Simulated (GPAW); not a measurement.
**Near-edge structure at the Se K edge of TaSe2 (R-3m)**

Aim: the near-edge shape at the Se K edge of TaSe2 (R-3m), and what the core hole does to it.

Main program and level: GPAW 26.7.0; X-ray absorption from dipole matrix elements to empty bands, plane-wave PAW LDA, without spin-orbit coupling.

This is a report of a sequence of runs, with most program output left out.

The database entry behind the starting cell has ideal inner coordinates that were not refined, so it need not match the best structure at ambient conditions.

### 1. The starting structure

Symmetry: R-3m, No. 166, trigonal system. Conventional cell: a = 3.437 Å, b = 3.437 Å, c = 19.210 Å, α = 90.00°, β = 90.00°, γ = 120.00°. Nearest to Ta lie 6 Se at 2.55 Å. Nearest to Se lie 3 Ta at 2.55 Å. Farther neighbours and most contacts between anions are not listed.

### 2. Ground state of the crystal

A plain self-consistent run shows whether there is a gap, which decides the set-up of the core-hole run.

scf.py reads:

```python
import numpy as np
from ase import Atoms
from ase.parallel import parprint, paropen
from gpaw import GPAW, PW, FermiDirac, Mixer, MixerDif, setup_paths
from gpaw.test import gen
setup_paths.insert(0, '.')
gen('Se', name='nch1s', xcname='LDA', corehole=(1, 0, 0), write_xml=True)
from gpaw.mpi import world
world.barrier()

atoms = Atoms('TaSe2',
    cell=[[1.7185, 0.99217644, 6.40333333],
     [-1.7185, 0.99217644, 6.40333333],
     [0, -1.98435288, 6.40333333]],
    scaled_positions=[[0, 0, 0],
     [0.75, 0.75, 0.75],
     [0.25, 0.25, 0.25]],
    pbc=True)
atoms.calc = calc = GPAW(legacy_gpaw=True, mode=PW(430, force_complex_dtype=True), xc='LDA', setups={1: 'nch1s'},
    kpts={'size': (8, 8, 8), 'gamma': True}, occupations=FermiDirac(0.05),
    charge=0, mixer=Mixer(0.1, 5, 50), maxiter=150,
    convergence={'density': 0.0001, 'eigenstates': 1e-6}, txt='scf.txt')
energy = atoms.get_potential_energy() + calc.get_reference_energy()
ef = calc.get_fermi_level()
out = dict(energy=energy, fermi=ef, forces=atoms.get_forces().tolist())
parprint(f'all-electron energy {energy:.4f} eV, Fermi level {ef:.4f} eV')
ev = np.array([[calc.get_eigenvalues(k, s) for k in range(len(calc.get_ibz_k_points()))] for s in range(calc.get_number_of_spins())])
out['homo'], out['lumo'], out['counts'] = ev[ev < ef].max(), ev[ev > ef].min(), sorted(set((ev < ef).sum((0, 2)).tolist()))
out['filled'] = (ev[:, 0] < ef).sum(1).tolist()
import json
with paropen('out.json', 'w') as f:
    json.dump(out, f)
```

Launch:

```
$ OMP_NUM_THREADS=1 mpirun -n 4 gpaw python scf.py
```

The job ended after 37 s (4 MPI ranks of AMD EPYC 9R14 (Zen 4), shared host; peak memory 0.25 GiB; 2.4 min of CPU time).

The mesh shows no gap, so the system is treated as a metal and the core electron is put at the Fermi level (neutral cell).

### 3. Spectrum without a core hole, Se atom 2

Without a hole the spectrum is the empty density of states of the right symmetry on the absorber, weighted by matrix elements. It needs only the small cell and serves as the baseline. The data set with a hole of occupation 0 only carries the core orbital.

The absorber has 3 Ta at 2.55 Å (pyramidal, site symmetry 3m).

xas.py reads:

```python
import numpy as np
from ase import Atoms
from ase.parallel import parprint, paropen
from gpaw import GPAW, PW, FermiDirac, Mixer, MixerDif, setup_paths
from gpaw.test import gen
setup_paths.insert(0, '.')
gen('Se', name='nch1s', xcname='LDA', corehole=(1, 0, 0), write_xml=True)
from gpaw.mpi import world
world.barrier()

atoms = Atoms('TaSe2',
    cell=[[1.7185, 0.99217644, 6.40333333],
     [-1.7185, 0.99217644, 6.40333333],
     [0, -1.98435288, 6.40333333]],
    scaled_positions=[[0, 0, 0],
     [0.75, 0.75, 0.75],
     [0.25, 0.25, 0.25]],
    pbc=True)
atoms.calc = calc = GPAW(legacy_gpaw=True, mode=PW(430, force_complex_dtype=True), xc='LDA', setups={1: 'nch1s'},
    kpts={'size': (11, 11, 11), 'gamma': True}, occupations=FermiDirac(0.1),
    charge=0, mixer=Mixer(0.1, 5, 50), maxiter=150,
    convergence={'density': 0.0001, 'eigenstates': 1e-6}, txt='scf.txt')
energy = atoms.get_potential_energy() + calc.get_reference_energy()
ef = calc.get_fermi_level()
out = dict(energy=energy, fermi=ef, forces=atoms.get_forces().tolist())
parprint(f'all-electron energy {energy:.4f} eV, Fermi level {ef:.4f} eV')
ev = np.array([[calc.get_eigenvalues(k, s) for k in range(len(calc.get_ibz_k_points()))] for s in range(calc.get_number_of_spins())])
out['homo'], out['lumo'], out['counts'] = ev[ev < ef].max(), ev[ev > ef].min(), sorted(set((ev < ef).sum((0, 2)).tolist()))
out['filled'] = (ev[:, 0] < ef).sum(1).tolist()

from ase.units import Ha
from gpaw.xas import dipole_matrix_elements
nb = int(calc.get_number_of_electrons() / 2) + 47
top, nb = nb, nb + 8 + nb // 12
nscf = calc.fixed_density(kpts={'size': (7, 7, 7), 'gamma': True}, nbands=nb,
    convergence={'bands': top, 'eigenstates': 5e-3}, maxiter=60, txt='nscf.txt')
cell = atoms.cell.array
ops = [cell.T @ U.T @ np.linalg.inv(cell.T) for U in nscf.wfs.kd.symmetry.op_scc]
E = np.arange(-25, 34, 0.1)
fwhm = np.interp(E, [4, 25], [2.33, 3.5])
Y, X, zero, highest = 0, 0, 1e9, 1e9
for spin in range(nscf.get_number_of_spins()):
    wfs = nscf.wfs
    mine = wfs.bd.get_slice()  # this rank's bands
    A = dipole_matrix_elements(wfs.setups[1])
    eps = np.zeros((wfs.kd.nibzkpts, nb))
    d = np.zeros((3, A.shape[1], wfs.kd.nibzkpts, nb), complex)
    for kpt in wfs.kpt_u:
        if kpt.s == spin and 1 in kpt.P_ani:
            eps[kpt.k, mine] = kpt.eps_n * Ha
            d[:, :, kpt.k, mine] = (kpt.weight * wfs.nspins / 2) ** 0.5 * np.inner(A, kpt.P_ani[1])
    world.sum(eps)
    world.sum(d)
    T = np.einsum('amkn,bmkn->abkn', d, d.conj()).real
    T = sum(np.einsum('ai,ijkn,bj->abkn', R, T, R) for R in ops) / len(ops)
    empty = eps > ef
    zero, highest = min(zero, eps[empty].min()), min(highest, eps[:, top - 1].min())
    lines = [(eps, T, empty)] if spin == 0 else lines + [(eps, T, empty)]
for eps, T, empty in lines:
    f = np.einsum('aakn->akn', T).reshape(3, -1)
    x = eps.ravel() - zero
    w = np.interp(x, E, fwhm) / 2.35482
    g = np.exp(-0.5 * ((E[:, None] - x) / w) ** 2) / (w * (2 * np.pi) ** 0.5)
    Y = Y + (f * empty.ravel()) @ g.T
    X = X + (f * ~empty.ravel()) @ g.T
out.update(E=E.round(2).tolist(), xas=Y.tolist(), xes=X.tolist(), zero=zero, valid=highest - zero, nk=len(eps), nb=nb)
for i in range(0, len(E), 10):
    parprint(f'{E[i]:7.2f}', *(f'{v:10.3e}' for v in Y[:, i]))
import json
with paropen('out.json', 'w') as f:
    json.dump(out, f)
```

Launch:

```
$ OMP_NUM_THREADS=1 mpirun -n 4 gpaw python xas.py
```

It took 1.8 min on 4 MPI ranks; peak memory 0.43 GiB.

The Se K spectrum, Se atom 2, no core hole (energy from the lowest empty level; intensity scaled to a mean of 1 over the first 20 eV; polarised curves are means over the symmetry-equivalent atoms):

```
E (eV)  isotropic  ε ⊥ c  ε ∥ c
  -2.0       0.03   0.03   0.04
  -1.5       0.09   0.09   0.10
  -1.0       0.21   0.20   0.21
  -0.5       0.38   0.39   0.37
   0.0       0.59   0.62   0.55
   0.5       0.79   0.84   0.70
   1.0       0.93   1.00   0.79
   1.5       0.97   1.06   0.80
   2.0       0.94   1.04   0.74
   2.5       0.90   1.02   0.66
   3.0       0.92   1.08   0.60
   3.5       1.01   1.20   0.62
   4.0       1.09   1.28   0.71
   4.5       1.11   1.23   0.85
   5.0       1.06   1.08   1.01
   5.5       1.00   0.91   1.17
   6.0       0.97   0.80   1.31
   6.5       0.97   0.77   1.39
   7.0       0.99   0.79   1.41
   7.5       1.01   0.83   1.39
   8.0       1.04   0.88   1.37
   8.5       1.09   0.94   1.37
   9.0       1.15   1.03   1.38
   9.5       1.22   1.13   1.39
  10.0       1.29   1.24   1.39
  10.5       1.35   1.34   1.36
  11.0       1.39   1.42   1.32
  11.5       1.39   1.45   1.27
  12.0       1.34   1.41   1.20
  12.5       1.24   1.31   1.11
  13.0       1.12   1.18   1.01
  13.5       1.00   1.05   0.89
  14.0       0.91   0.97   0.78
  14.5       0.86   0.93   0.72
  15.0       0.85   0.93   0.70
  15.5       0.87   0.94   0.72
  16.0       0.88   0.94   0.74
  16.5       0.86   0.92   0.76
  17.0       0.84   0.87   0.76
  17.5       0.80   0.82   0.75
  18.0       0.77   0.78   0.74
  18.5       0.75   0.75   0.74
  19.0       0.75   0.75   0.76
  19.5       0.77   0.76   0.78
  20.0       0.79   0.78   0.82
  20.5       0.82   0.81   0.85
  21.0       0.85   0.83   0.87
  21.5       0.86   0.84   0.89
  22.0       0.86   0.84   0.88
  22.5       0.84   0.83   0.86
  23.0       0.81   0.80   0.83
  23.5       0.78   0.77   0.80
  24.0       0.76   0.76   0.76
  24.5       0.75   0.76   0.74
  25.0       0.76   0.78   0.73
  25.5       0.78   0.81   0.74
  26.0       0.81   0.84   0.76
  26.5       0.84   0.87   0.78
  27.0       0.86   0.89   0.81
  27.5       0.87   0.89   0.83
  28.0       0.87   0.87   0.85
  28.5       0.85   0.84   0.88
  29.0       0.84   0.81   0.90
  29.5       0.83   0.79   0.92
  30.0       0.84   0.79   0.95
  30.5       0.86   0.81   0.98
  31.0       0.90   0.84   1.01
  31.5       0.94   0.89   1.04
  32.0       0.98   0.94   1.06
```

Main maxima below 30 eV (height): 1.4 eV (0.97), 4.4 eV (1.11), 11.2 eV (1.39), 16.0 eV (0.88), 21.6 eV (0.86) and 27.6 eV (0.87). A K edge sees empty p states; the first features are Se p mixed into the empty d states of the Ta neighbours, and the broad ones above probably into the cations' higher empty bands.

The same matrix elements for filled bands give the Se K emission of Se atom 2 (ground-state approximation; energy from the lowest empty level, largest value 1):

```
E (eV)  emission
-24.00      0.00
-23.25      0.00
-22.50      0.00
-21.75      0.00
-21.00      0.00
-20.25      0.00
-19.50      0.00
-18.75      0.00
-18.00      0.00
-17.25      0.00
-16.50      0.00
-15.75      0.00
-15.00      0.00
-14.25      0.01
-13.50      0.01
-12.75      0.01
-12.00      0.00
-11.25      0.00
-10.50      0.00
 -9.75      0.00
 -9.00      0.00
 -8.25      0.02
 -7.50      0.07
 -6.75      0.20
 -6.00      0.39
 -5.25      0.61
 -4.50      0.81
 -3.75      0.96
 -3.00      0.99
 -2.25      0.86
 -1.50      0.61
 -0.75      0.35
  0.00      0.16
  0.75      0.06
  1.50      0.01
  2.25      0.00
  3.00      0.00
```

Emission maxima: -3.2 eV (1.00).

### 4. Supercell without a hole, the energy reference

The photon energy needs a difference of total energies, so the cell and mesh of the coming hole run are first run without a hole.

scf.py: that of step 2 with these lines changed.

```diff
@@ -10,12 +10,18 @@
 
-atoms = Atoms('TaSe2',
-    cell=[[1.7185, 0.99217644, 6.40333333],
-     [-1.7185, 0.99217644, 6.40333333],
-     [0, -1.98435288, 6.40333333]],
+atoms = Atoms('Ta3Se6',
+    cell=[[0, 5.95305863, 0],
+     [5.1555, 2.97652931, 0],
+     [-1.7185, -0.99217644, -6.40333333]],
     scaled_positions=[[0, 0, 0],
-     [0.75, 0.75, 0.75],
-     [0.25, 0.25, 0.25]],
+     [0.33333333, 0.33333333, 0],
+     [0.66666667, 0.66666667, 0],
+     [0, 0.25, 0.75],
+     [0.33333333, 0.58333333, 0.75],
+     [0.66666667, 0.91666667, 0.75],
+     [0, 0.75, 0.25],
+     [0.33333333, 0.08333333, 0.25],
+     [0.66666667, 0.41666667, 0.25]],
     pbc=True)
-atoms.calc = calc = GPAW(legacy_gpaw=True, mode=PW(430, force_complex_dtype=True), xc='LDA', setups={1: 'nch1s'},
-    kpts={'size': (8, 8, 8), 'gamma': True}, occupations=FermiDirac(0.05),
+atoms.calc = calc = GPAW(legacy_gpaw=True, mode=PW(430, force_complex_dtype=True), xc='LDA', setups={3: 'nch1s'},
+    kpts={'size': (4, 4, 3), 'gamma': True}, occupations=FermiDirac(0.1),
     charge=0, mixer=Mixer(0.1, 5, 50), maxiter=150,
```

Launch:

```
$ OMP_NUM_THREADS=1 mpirun -n 4 gpaw python scf.py
```

Wall time 19 s (4 MPI ranks); peak memory 0.27 GiB.

Reference energy: -1667934.969 eV with the cores included.

### 5. Spectrum with XCH, Se atom 2

The holes are 6.0 Å apart. In GPAW the data set carries the hole's charge, so charge=0 means a charged cell and charge=-1 a neutral one. The excited electron is kept in the cell, where it fills the lowest empty states and screens the hole. After the field has converged, empty bands are computed with the density fixed and the dipole matrix elements are summed.

xas.py: that of step 3 with these lines changed.

```diff
@@ -6,3 +6,3 @@
 setup_paths.insert(0, '.')
-gen('Se', name='nch1s', xcname='LDA', corehole=(1, 0, 0), write_xml=True)
+gen('Se', name='fch1s', xcname='LDA', corehole=(1, 0, 1), write_xml=True)
 from gpaw.mpi import world
@@ -10,13 +10,19 @@
 
-atoms = Atoms('TaSe2',
-    cell=[[1.7185, 0.99217644, 6.40333333],
-     [-1.7185, 0.99217644, 6.40333333],
-     [0, -1.98435288, 6.40333333]],
+atoms = Atoms('Ta3Se6',
+    cell=[[0, 5.95305863, 0],
+     [5.1555, 2.97652931, 0],
+     [-1.7185, -0.99217644, -6.40333333]],
     scaled_positions=[[0, 0, 0],
-     [0.75, 0.75, 0.75],
-     [0.25, 0.25, 0.25]],
+     [0.33333333, 0.33333333, 0],
+     [0.66666667, 0.66666667, 0],
+     [0, 0.25, 0.75],
+     [0.33333333, 0.58333333, 0.75],
+     [0.66666667, 0.91666667, 0.75],
+     [0, 0.75, 0.25],
+     [0.33333333, 0.08333333, 0.25],
+     [0.66666667, 0.41666667, 0.25]],
     pbc=True)
-atoms.calc = calc = GPAW(legacy_gpaw=True, mode=PW(430, force_complex_dtype=True), xc='LDA', setups={1: 'nch1s'},
-    kpts={'size': (11, 11, 11), 'gamma': True}, occupations=FermiDirac(0.1),
-    charge=0, mixer=Mixer(0.1, 5, 50), maxiter=150,
+atoms.calc = calc = GPAW(legacy_gpaw=True, mode=PW(430, force_complex_dtype=True), xc='LDA', setups={3: 'fch1s'},
+    kpts={'size': (4, 4, 3), 'gamma': True}, occupations=FermiDirac(0.1),
+    charge=-1, mixer=Mixer(0.1, 5, 50), maxiter=150,
     convergence={'density': 0.0001, 'eigenstates': 1e-6}, txt='scf.txt')
@@ -32,5 +38,5 @@
 from gpaw.xas import dipole_matrix_elements
-nb = int(calc.get_number_of_electrons() / 2) + 47
+nb = int(calc.get_number_of_electrons() / 2) + 135
 top, nb = nb, nb + 8 + nb // 12
-nscf = calc.fixed_density(kpts={'size': (7, 7, 7), 'gamma': True}, nbands=nb,
+nscf = calc.fixed_density(kpts={'size': (4, 4, 4), 'gamma': True}, nbands=nb,
     convergence={'bands': top, 'eigenstates': 5e-3}, maxiter=60, txt='nscf.txt')
@@ -38,3 +44,3 @@
 ops = [cell.T @ U.T @ np.linalg.inv(cell.T) for U in nscf.wfs.kd.symmetry.op_scc]
-E = np.arange(-25, 34, 0.1)
+E = np.arange(-6, 34, 0.1)
 fwhm = np.interp(E, [4, 25], [2.33, 3.5])
@@ -44,3 +50,3 @@
     mine = wfs.bd.get_slice()  # this rank's bands
-    A = dipole_matrix_elements(wfs.setups[1])
+    A = dipole_matrix_elements(wfs.setups[3])
     eps = np.zeros((wfs.kd.nibzkpts, nb))
@@ -48,5 +54,5 @@
     for kpt in wfs.kpt_u:
-        if kpt.s == spin and 1 in kpt.P_ani:
+        if kpt.s == spin and 3 in kpt.P_ani:
             eps[kpt.k, mine] = kpt.eps_n * Ha
-            d[:, :, kpt.k, mine] = (kpt.weight * wfs.nspins / 2) ** 0.5 * np.inner(A, kpt.P_ani[1])
+            d[:, :, kpt.k, mine] = (kpt.weight * wfs.nspins / 2) ** 0.5 * np.inner(A, kpt.P_ani[3])
     world.sum(eps)
```

Launch:

```
$ OMP_NUM_THREADS=1 mpirun -n 4 gpaw python xas.py
```

The job ended after 79 s (4 MPI ranks; peak memory 0.48 GiB; 5.2 min of CPU time).

The Se K spectrum, Se atom 2, excited-electron core hole (neutral cell) (energy from the lowest empty level; intensity scaled to a mean of 1 over the first 20 eV; polarised curves are means over the symmetry-equivalent atoms):

```
E (eV)  isotropic  ε ⊥ c  ε ∥ c
  -2.0       0.02   0.02   0.01
  -1.5       0.06   0.06   0.05
  -1.0       0.14   0.16   0.11
  -0.5       0.29   0.33   0.22
   0.0       0.49   0.55   0.38
   0.5       0.69   0.76   0.54
   1.0       0.82   0.91   0.66
   1.5       0.88   0.97   0.72
   2.0       0.92   1.01   0.73
   2.5       0.98   1.09   0.75
   3.0       1.08   1.20   0.82
   3.5       1.16   1.26   0.96
   4.0       1.17   1.19   1.12
   4.5       1.11   1.02   1.28
   5.0       1.04   0.86   1.39
   5.5       1.00   0.77   1.44
   6.0       0.98   0.76   1.43
   6.5       0.98   0.79   1.37
   7.0       1.00   0.84   1.33
   7.5       1.06   0.93   1.33
   8.0       1.15   1.04   1.37
   8.5       1.25   1.17   1.40
   9.0       1.33   1.29   1.40
   9.5       1.38   1.40   1.36
  10.0       1.41   1.47   1.30
  10.5       1.41   1.50   1.23
  11.0       1.37   1.47   1.17
  11.5       1.28   1.37   1.10
  12.0       1.16   1.24   1.00
  12.5       1.03   1.10   0.89
  13.0       0.92   0.99   0.79
  13.5       0.85   0.93   0.71
  14.0       0.82   0.90   0.67
  14.5       0.81   0.88   0.67
  15.0       0.82   0.88   0.70
  15.5       0.83   0.87   0.74
  16.0       0.83   0.86   0.77
  16.5       0.82   0.85   0.78
  17.0       0.81   0.83   0.77
  17.5       0.80   0.81   0.77
  18.0       0.79   0.79   0.78
  18.5       0.79   0.79   0.81
  19.0       0.81   0.79   0.84
  19.5       0.83   0.80   0.87
  20.0       0.85   0.82   0.90
  20.5       0.87   0.83   0.93
  21.0       0.88   0.85   0.95
  21.5       0.89   0.86   0.95
  22.0       0.89   0.86   0.94
  22.5       0.88   0.87   0.91
  23.0       0.87   0.87   0.87
  23.5       0.86   0.87   0.83
  24.0       0.85   0.87   0.80
  24.5       0.84   0.87   0.79
  25.0       0.85   0.88   0.80
  25.5       0.87   0.89   0.83
  26.0       0.90   0.91   0.87
  26.5       0.92   0.92   0.92
  27.0       0.94   0.93   0.96
  27.5       0.95   0.93   0.99
  28.0       0.96   0.93   1.02
  28.5       0.97   0.93   1.04
  29.0       0.97   0.93   1.06
  29.5       0.99   0.94   1.08
  30.0       1.00   0.95   1.11
  30.5       1.02   0.96   1.14
  31.0       1.04   0.97   1.17
  31.5       1.06   0.99   1.18
  32.0       1.07   1.01   1.18
```

Main maxima below 30 eV (height): 3.8 eV (1.17), 10.2 eV (1.42) and 21.8 eV (0.89). 

### 6. Cell without a hole, the energy reference

The cell and mesh change for the next run, so it gets a reference energy of its own.

scf.py: that of step 4 with these lines changed.

```diff
@@ -10,18 +10,12 @@
 
-atoms = Atoms('Ta3Se6',
-    cell=[[0, 5.95305863, 0],
-     [5.1555, 2.97652931, 0],
-     [-1.7185, -0.99217644, -6.40333333]],
+atoms = Atoms('TaSe2',
+    cell=[[1.7185, 2.97652931, 0],
+     [-1.7185, 2.97652931, 0],
+     [0, -1.98435288, 6.40333333]],
     scaled_positions=[[0, 0, 0],
-     [0.33333333, 0.33333333, 0],
-     [0.66666667, 0.66666667, 0],
-     [0, 0.25, 0.75],
-     [0.33333333, 0.58333333, 0.75],
-     [0.66666667, 0.91666667, 0.75],
-     [0, 0.75, 0.25],
-     [0.33333333, 0.08333333, 0.25],
-     [0.66666667, 0.41666667, 0.25]],
+     [0.75, 0.75, 0.25],
+     [0.25, 0.25, 0.75]],
     pbc=True)
-atoms.calc = calc = GPAW(legacy_gpaw=True, mode=PW(430, force_complex_dtype=True), xc='LDA', setups={3: 'nch1s'},
-    kpts={'size': (4, 4, 3), 'gamma': True}, occupations=FermiDirac(0.1),
+atoms.calc = calc = GPAW(legacy_gpaw=True, mode=PW(430, force_complex_dtype=True), xc='LDA', setups={1: 'nch1s'},
+    kpts={'size': (7, 7, 7), 'gamma': True}, occupations=FermiDirac(0.1),
     charge=0, mixer=Mixer(0.1, 5, 50), maxiter=150,
```

Launch:

```
$ OMP_NUM_THREADS=1 mpirun -n 4 gpaw python scf.py
```

Wall time 11 s (4 MPI ranks); peak memory 0.2 GiB.

(Continued in part 2 of 2.)

[Logs are printed without paths, hosts, clocks, repeated set-up lines and the standing remarks that a program may print on its own settings, such as how far it seeks lower states.]

[Hosts, paths, dates, database ids (printed as entryN), source tags and the programs' standing remarks are cut or masked in the printed files.]

[Lists of maxima count a maximum above −3 eV only where it reaches 4 % of the highest in the window and stands out from its surroundings by 2 % of it (1.5 % where it reaches 55 %); shoulders and weaker maxima are passed over, and of the rest the first, up to two pre-edge ones and the few strongest are named.]
